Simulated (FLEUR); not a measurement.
# EuS: which magnetic order is lowest

A self-consistent run ends on one state, which hangs on the start. Several orders of EuS are started in FLEUR and their energies compared.

Method: PBEsol with U = 6.7 eV, J = 0.7 eV on Eu f; all-electron FLAPW, Dirac cores, scalar-relativistic bands, in FLEUR MaX-R8.1.

The database entry behind the starting cell differs from later determinations by our own check (0.1 to 0.3 % short, probably kX units), so it need not match the best structure at ambient conditions.

## (1) The structure

Symmetry: Fm-3m, No. 225, cubic system. The conventional cell has a = 5.957 Å, b = 5.957 Å, c = 5.957 Å, α = 90.00°, β = 90.00°, γ = 90.00°. Nearest to Eu lie 6 S at 2.98 Å. Nearest to S lie 6 Eu at 2.98 Å. Farther neighbours and most contacts between anions are not listed.

## (2) Start 1: ferro +

The parallel start is the test of whether parallel moments hold. The U counters the self-interaction that shrinks the moments of a localised shell.

The file n_mmp_mat seeds the f occupations with whole cubic orbitals by Hund's first rule, so that the U acts from the first pass. inpgen writes inp.xml from crystal.txt; cutoffs, mixing, functional, smearing and local orbitals are then set in the file. The k list default-1 (kpts.xml, not shown) is a Γ-centred 6×6×6 mesh; where the ranks do not divide the number of points, some are split in two of half the weight.

inp.xml reads:

```
<?xml version="1.0" encoding="UTF-8" standalone="no"?>
<fleurInput fleurInputVersion="0.39">
   <comment>
      EuS
   </comment>
   <calculationSetup>
      <cutoffs Kmax="3.6" Gmax="10.8" GmaxXC="10.8" numbands="0"/>
      <scfLoop itmax="130" minDistance="0.0001" maxIterBroyd="15" imix="Anderson" alpha="0.05" precondParam="0.0" spinf="2.0" sdNocoIR="T"/>
      <coreElectrons ctail="T" frcor="F" kcrel="0" coretail_lmax="0"/>
      <xcFunctional name="PBEs" relativisticCorrections="F"/>
      <magnetism jspins="2"/>
      <soc l_soc="F" theta="0.0" phi="0.0" spav="F"/>
      <expertModes spex="0" secvar="F"/>
      <geometryOptimization l_f="F" forcealpha="1.0" forcemix="BFGS" epsdisp="0.00001" epsforce="0.00001"/>
      <ldaU l_linMix="F" mixParam="0.05" spinf="1.0"/>
   </calculationSetup>
   <cell>
      <bzIntegration valenceElectrons="23.0" mode="hist" fermiSmearingEnergy="0.00110248">
         <kPointListSelection listName="default-1"/>
         <xi:include xmlns:xi="http://www.w3.org/2001/XInclude" href="kpts.xml"> </xi:include>
      </bzIntegration>
      <xi:include xmlns:xi="http://www.w3.org/2001/XInclude" href="sym.xml"> </xi:include>
      <bulkLattice scale="1.0">
         <bravaisMatrix>
            <row-1>    0.0000000000000000     5.6285492621210995     5.6285492621210995</row-1>
            <row-2>    5.6285492621210995     0.0000000000000000     5.6285492621210995</row-2>
            <row-3>    5.6285492621210995     5.6285492621210995     0.0000000000000000</row-3>
         </bravaisMatrix>
      </bulkLattice>
   </cell>
   <atomSpecies>
      <species name="Europium (7.000" element="Eu" atomicNumber="63">
         <mtSphere radius="2.8" gridPoints="925" logIncrement="0.014"/>
         <atomicCutoffs lmax="10" lnonsphr="8"/>
         <electronConfig flipSpins="F">
            <coreConfig>(1s1/2) (2s1/2) (2p1/2) (2p3/2) (3s1/2) (3p1/2) (3p3/2) (4s1/2) (3d3/2) (3d5/2) (4p1/2) (4p3/2) (4d3/2) (4d5/2)</coreConfig>
            <valenceConfig>(5s1/2) (5p1/2) (5p3/2) (6s1/2) (4f5/2) (4f7/2)</valenceConfig>
            <stateOccupation state="(4f5/2)" spinUp="3.0" spinDown="0.0"/>
            <stateOccupation state="(4f7/2)" spinUp="4.0" spinDown="0.0"/>
         </electronConfig>
         <energyParameters s="6" p="6" d="5" f="4"/>
         <ldaU l="3" U="6.7" J="0.7" l_amf="F"/>
         <lo type="SCLO" l="0" n="5" eDeriv="0"/>
         <lo type="SCLO" l="1" n="5" eDeriv="0"/>
      </species>
      <species name="Sulfur (S)" element="S" atomicNumber="16">
         <mtSphere radius="2.17" gridPoints="717" logIncrement="0.016"/>
         <atomicCutoffs lmax="8" lnonsphr="6"/>
         <electronConfig flipSpins="F">
            <coreConfig>(1s1/2) (2s1/2) (2p1/2) (2p3/2)</coreConfig>
            <valenceConfig>(3s1/2) (3p1/2) (3p3/2)</valenceConfig>
            <stateOccupation state="(3p1/2)" spinUp="0.666667" spinDown="0.666667"/>
            <stateOccupation state="(3p3/2)" spinUp="1.333333" spinDown="1.333333"/>
         </electronConfig>
         <energyParameters s="3" p="3" d="3" f="4"/>
      </species>
   </atomSpecies>
   <atomGroups>
      <atomGroup species="Europium (7.000">
         <relPos label="                   1">.0000000000 .0000000000 .0000000000</relPos>
         <force calculate="T" relaxXYZ="TTT"/>
      </atomGroup>
      <atomGroup species="Sulfur (S)">
         <relPos label="                   2">1.000/2.000 1.000/2.000 1.000/2.000</relPos>
         <force calculate="T" relaxXYZ="TTT"/>
      </atomGroup>
   </atomGroups>
   <output dos="F" band="F" slice="F">
      <bandDOS minEnergy="-.5*Htr" maxEnergy="0.5*Htr" sigma="0.015" storeEVData="T"/>
      <plotting iplot="0" polar="F">
         <plot TwoD="T" vec1="  1.0  0.0  0.0" vec2="  0.0  1.0  0.0" vec3="  0.0  0.0  1.0" zero="  0.0  0.0  0.0" file="plot"/>
      </plotting>
      <moessbauerParams electricFieldGradient="F" isomerShift="F" coreHyperfine="F" valenceHyperfine="F"/>
   </output>
</fleurInput>
```

crystal.txt reads:

```
EuS
&input film=F cartesian=F /
0.00000000000  2.97850000000  2.97850000000
2.97850000000  0.00000000000  2.97850000000
2.97850000000  2.97850000000  0.00000000000
1.8897261246
1.0 1.0 1.0

2
63 0.00000000000  0.00000000000  0.00000000000 : 7.000
16 0.50000000000  0.50000000000  0.50000000000

&kpt div1=6 div2=6 div3=6 gamma=T /
```

Run with:

```bash
$ OMP_NUM_THREADS=1 inpgen -f crystal.txt > inpgen.log  # inp.xml is then edited as shown
$ OMP_NUM_THREADS=1 mpirun -n 4 fleur_MPI > fleur.log
```

What it wrote:

```text
Welcome to FLEUR        (www.flapw.de)
      MaX-Release 8.1          (www.max-centre.eu)

 ========== k-point set info ==========
 Selected k-point list: default-1
 k-point list type: mesh
 6 x 6 x 6
 Number of k points: 16

 ------------Calculation Setup---------------------------
 Number of MPI-tasks      :            4
 Number of PE/node        :            4
 Number of OMP-threads    :            1
 k-points in parallel     :            4
 pe's per k-point         :            1
 No of k-point loops      :            4
 Eigenvalue solver        :       lapack
 Number of basis functions:          307
 Approximate size of matrices (H+S) per k-point:         0.001 GB
 --------------------------------------------------------
 Iteration:     1   Distance:       6.39253188 me/bohr^3
 Iteration:     2   Distance:       5.66182478 me/bohr^3
 Iteration:     3   Distance:       2.83854581 me/bohr^3
 Iteration:     4   Distance:       2.13560574 me/bohr^3
 Iteration:     5   Distance:       1.44007685 me/bohr^3
 Iteration:     6   Distance:       0.30470289 me/bohr^3
 Iteration:     7   Distance:       0.26204858 me/bohr^3
 Iteration:     8   Distance:       0.04147039 me/bohr^3
 Iteration:     9   Distance:       0.04105672 me/bohr^3
 Iteration:    10   Distance:       0.01181199 me/bohr^3
 Iteration:    11   Distance:       0.00528689 me/bohr^3
 Iteration:    12   Distance:       0.00149768 me/bohr^3
 Iteration:    13   Distance:       0.00019812 me/bohr^3
 Iteration:    14   Distance:       0.00016770 me/bohr^3
 Iteration:    15   Distance:       0.00002595 me/bohr^3

 ********************************************************************
 Run finished successfully
 Stop message:
   all done
 ********************************************************************

--- out.xml (last complete iteration) ---
<iteration numberForCurrentRun="   15" overallNumber="   15">
         [... left out ...]
         <bandgap value="0.5724931773" units="eV"/>
         <sumValenceSingleParticleEnergies value="-2.9605282252" units="Htr"/>
         <FermiEnergy value="0.2252129131" units="Htr"/>
         <valenceDensity>
            <mtCharges spin="1">
               <mtCharge atomType="1" total="11.0494191" s="1.0418744" p="2.9363653" d="0.1852926" f="6.8828277"/>
               <mtCharge atomType="2" total="2.1950585" s="0.7451525" p="1.4394562" d="0.0091302" f="0.0010474"/>
            </mtCharges>
            <mtCharges spin="2">
               <mtCharge atomType="1" total="4.1100296" s="1.0347419" p="2.9072587" d="0.1454796" f="0.0193918"/>
               <mtCharge atomType="2" total="2.2582581" s="0.7512477" p="1.5024661" d="0.0038647" f="0.0005423"/>
            </mtCharges>
            <spinDependentCharge spin="1" total="15.0000000" interstitial="1.7555224" mtSpheres="13.2444776"/>
            <spinDependentCharge spin="2" total="8.0000000" interstitial="1.6317123" mtSpheres="6.3682877"/>
            <totalCharge value="23.0000000000"/>
         </valenceDensity>
         [... left out ...]
         <allElectronCharges>
            <spinDependentCharge spin="1" total="43.0000000" interstitial="1.7555749" mtSpheres="41.2444251"/>
            <spinDependentCharge spin="2" total="36.0000000" interstitial="1.6317670" mtSpheres="34.3682330"/>
            <totalCharge value="78.9999999878"/>
         </allElectronCharges>
         <magneticMomentsInMTSpheres units="muBohr">
            <globalMagMoment atomType="1" vec="0.00000   0.00000   6.93939"/>
            <localMagMoment atomType="1" vec="0.00000   0.00000   6.93939"/>
            <globalMagMoment atomType="2" vec="0.00000   0.00000  -0.06320"/>
            <localMagMoment atomType="2" vec="0.00000   0.00000  -0.06320"/>
         </magneticMomentsInMTSpheres>
         <moessbauerParams unitsHFF="kG" unitsIS="e/bohr^3" unitsEFG="Htr/bohr^2">
         </moessbauerParams>
         <totalEnergy value="   -11247.4408123993" units="Htr">
            <sumOfEigenvalues value="    -6894.4278026486">
               <coreElectrons value="-6891.4672744234"/>
               <valenceElectrons value="-2.9605282252"/>
            </sumOfEigenvalues>
            <densityCoulombPotentialIntegral value="-18741.7054664914"/>
            <densityEffectivePotentialIntegral value="-19090.2123758451"/>
            <chargeDenXCDenIntegral value="-264.9939419250"/>
            <FockExchangeEnergyValence value="0.0000000000"/>
            <FockExchangeEnergyCore value="0.0000000000"/>
            <atomTypeDependentContributions atomType="1">
               <electronNucleiInteractionDifferentMTs value="13301.5286710985"/>
               <MadelungTerm value="-27.2942573474"/>
            </atomTypeDependentContributions>
            <atomTypeDependentContributions atomType="2">
               <electronNucleiInteractionDifferentMTs value="471.7887265631"/>
               <MadelungTerm value="-7.5131802406"/>
            </atomTypeDependentContributions>
            <dftUCorrection value="-0.7461248247"/>
            <tkbTimesEntropy value="0.0000000000"/>
            <freeEnergy value="-11247.4408123993"/>
            <extrapolationTo0K value="-11247.4408123993"/>
         </totalEnergy>
         <ldaUDensityMatrix>
            <densityMatrixFor spin="1" atomType="1" uIndex="1" l="3" U="6.70000000" J="0.70000000">
               (+0.98341,+0.00000) (+0.00000,+0.00000) (+0.00000,+0.00000) (+0.00000,+0.00000) (-0.00003,+0.00000) (+0.00000,+0.00000) (+0.00000,+0.00000)
               (+0.00000,+0.00000) (+0.98288,+0.00000) (+0.00000,+0.00000) (+0.00000,+0.00000) (+0.00000,+0.00000) (+0.00057,+0.00000) (+0.00000,+0.00000)
               (+0.00000,+0.00000) (+0.00000,+0.00000) (+0.98343,+0.00000) (+0.00000,+0.00000) (+0.00000,+0.00000) (+0.00000,+0.00000) (-0.00003,+0.00000)
               (+0.00000,+0.00000) (+0.00000,+0.00000) (+0.00000,+0.00000) (+0.98339,+0.00000) (+0.00000,+0.00000) (+0.00000,+0.00000) (+0.00000,+0.00000)
               (-0.00003,+0.00000) (+0.00000,+0.00000) (+0.00000,+0.00000) (+0.00000,+0.00000) (+0.98343,+0.00000) (+0.00000,+0.00000) (+0.00000,+0.00000)
               (+0.00000,+0.00000) (+0.00057,+0.00000) (+0.00000,+0.00000) (+0.00000,+0.00000) (+0.00000,+0.00000) (+0.98288,+0.00000) (+0.00000,+0.00000)
               (+0.00000,+0.00000) (+0.00000,+0.00000) (-0.00003,+0.00000) (+0.00000,+0.00000) (+0.00000,+0.00000) (+0.00000,+0.00000) (+0.98341,+0.00000)
            </densityMatrixFor>
            <densityMatrixFor spin="2" atomType="1" uIndex="1" l="3" U="6.70000000" J="0.70000000">
               (+0.00368,+0.00000) (+0.00000,+0.00000) (+0.00000,+0.00000) (+0.00000,+0.00000) (+0.00177,+0.00000) (+0.00000,+0.00000) (+0.00000,+0.00000)
               (+0.00000,+0.00000) (+0.00073,+0.00000) (+0.00000,+0.00000) (+0.00000,+0.00000) (+0.00000,+0.00000) (+0.00067,+0.00000) (+0.00000,+0.00000)
               (+0.00000,+0.00000) (+0.00000,+0.00000) (+0.00277,+0.00000) (+0.00000,+0.00000) (+0.00000,+0.00000) (+0.00000,+0.00000) (+0.00177,+0.00000)
               (+0.00000,+0.00000) (+0.00000,+0.00000) (+0.00000,+0.00000) (+0.00505,+0.00000) (+0.00000,+0.00000) (+0.00000,+0.00000) (+0.00000,+0.00000)
               (+0.00177,+0.00000) (+0.00000,+0.00000) (+0.00000,+0.00000) (+0.00000,+0.00000) (+0.00277,+0.00000) (+0.00000,+0.00000) (+0.00000,+0.00000)
               (+0.00000,+0.00000) (+0.00067,+0.00000) (+0.00000,+0.00000) (+0.00000,+0.00000) (+0.00000,+0.00000) (+0.00073,+0.00000) (+0.00000,+0.00000)
               (+0.00000,+0.00000) (+0.00000,+0.00000) (+0.00177,+0.00000) (+0.00000,+0.00000) (+0.00000,+0.00000) (+0.00000,+0.00000) (+0.00368,+0.00000)
            </densityMatrixFor>
         </ldaUDensityMatrix>
         <ldaUDensityMatrixConvergence>
            <distance spin="1" distance="0.000000"/>
            <distance spin="2" distance="0.000000"/>
         </ldaUDensityMatrixConvergence>
         <densityConvergence units="me/bohr^3">
            <chargeDensity spin="1" distance="0.0000160547"/>
            <chargeDensity spin="2" distance="0.0000125494"/>
            <overallChargeDensity distance="0.0000259490"/>
            <spinDensity distance="0.0000125349"/>
         </densityConvergence>
      </iteration>
```

It took 10 s on 4 MPI ranks of Intel Xeon 6975P-C (Granite Rapids), shared host; peak memory 0.28 GiB; 40 s of CPU time.

Numbers from this step:

```yaml
free_energy: -306058.4562 eV
program_s_band_gap_on_this_mesh_in_a_metal_only_a_level_spacing: 0.5725 eV
magnetization: 7 μB
final_state: ferromagnetic, with opposed induced moments
largest_moment: 6.939 μB
```

After 15 cycles the largest moment stands at 6.94 μB.

(Continued in part 2 of 3.)

[Logs and program files are shortened in this print: banners, set-up blocks, solver, clock and traceback lines can be left out without a mark of their own.]

[Logs are printed without paths, hosts, clocks, repeated set-up lines and the standing remarks that a program may print on its own settings, such as how far it seeks lower states.]

[Hosts, paths, dates, database ids (printed as entryN), source tags and the programs' standing remarks are cut or masked in the printed files.]

[Where a cell is said to come from a database of computed structures, the database is the Materials Project.]
